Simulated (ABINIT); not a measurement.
Two runs on AlAs (F-43m).

```
Al As
1.0
     0.00000    2.83040    2.83040
     2.83040    0.00000    2.83040
     2.83040    2.83040    0.00000
Al As
1 1
Cartesian
  0.0000 0.0000 0.0000
  1.4152 1.4152 1.4152
```

The cell and positions come from the Crystallography Open Database and are kept as given unless a step says otherwise.

The first (ABINIT, G0W0 on PBE, norm-conserving files, 4×4×4 mesh, 86 bands, screening to 136.1 eV, Godby-Needs plasmon pole) moved the gap on the mesh from 1.44 eV to 1.86 eV.

**Question.** What gap does the second give (ABINIT, self-consistent COHSEX on PBE, norm-conserving files, 4×4×4 mesh, 86 bands, screening to 136.1 eV, static, carried to self-consistency)?

2.84 eV, that is +0.98 eV from the first. The static self-energy lacks the factor Z, and iterating it weakens the screening, so it overshoots.

The 4×4×4 mesh is coarse for this cell, which bears on the long-range parts of exchange and screening.

In the updated screening the q = 0 part is built from Kohn-Sham bands under a rigid shift, the other q from the quasiparticle levels.

Wall times in the study that this comes from, which may hold more runs than are used here (ABINIT, PBE, AlAs, 2 atoms, cutoff 44 Ha), all on 8 MPI ranks of Arm Neoverse V2, shared host:

| run | k-mesh | bands | screening cutoff | frequencies | runs | wall time |
| --- | --- | --- | --- | --- | --- | --- |
| SCF | 6×6×6 | – | – | – | 1 | 7.7 s |
| states at fixed density | 4×4×4 | 94 | – | – | 1 | 13 s |
| screening | 4×4×4 | 86 | 5 Ha | plasmon pole | 1 | 13 s |
| G0W0 self-energy | 4×4×4 | 86 | 5 Ha | plasmon pole | 1 | 4.4 s |
| self-consistent COHSEX self-energy, one cycle | 4×4×4 | 86 | 5 Ha | – | 7 | 26 s each |
| screening, one cycle | 4×4×4 | 86 | 5 Ha | – | 12 | 4.2 to 11 s each |

Each time is that of one step. Some steps read the files of earlier runs, which need not all be listed here.

[Paths, hosts, dates, memory and timing lines, banners, echoed tables and standing remarks are left out of the program output.]

[Logs are printed without paths, hosts, clocks, repeated set-up lines and the standing remarks that a program may print on its own settings, such as how far it seeks lower states.]

[Runs of the session that timed out or met a known fault of the program may be left out.]

[Hosts, paths, dates, database ids (printed as entryN), source tags and the programs' standing remarks are cut or masked in the printed files.]

[G0W0 gaps are taken among the corrected bands and points alone; a level outside them can change the order at an edge.]

[Where the unnamed code stands beside ABINIT at settings called matched, ABINIT's density can come from a denser mesh and the files from another edition; pairs whose starting gaps differed by over 0.03 eV were left out, so agreement reads better than it is.]
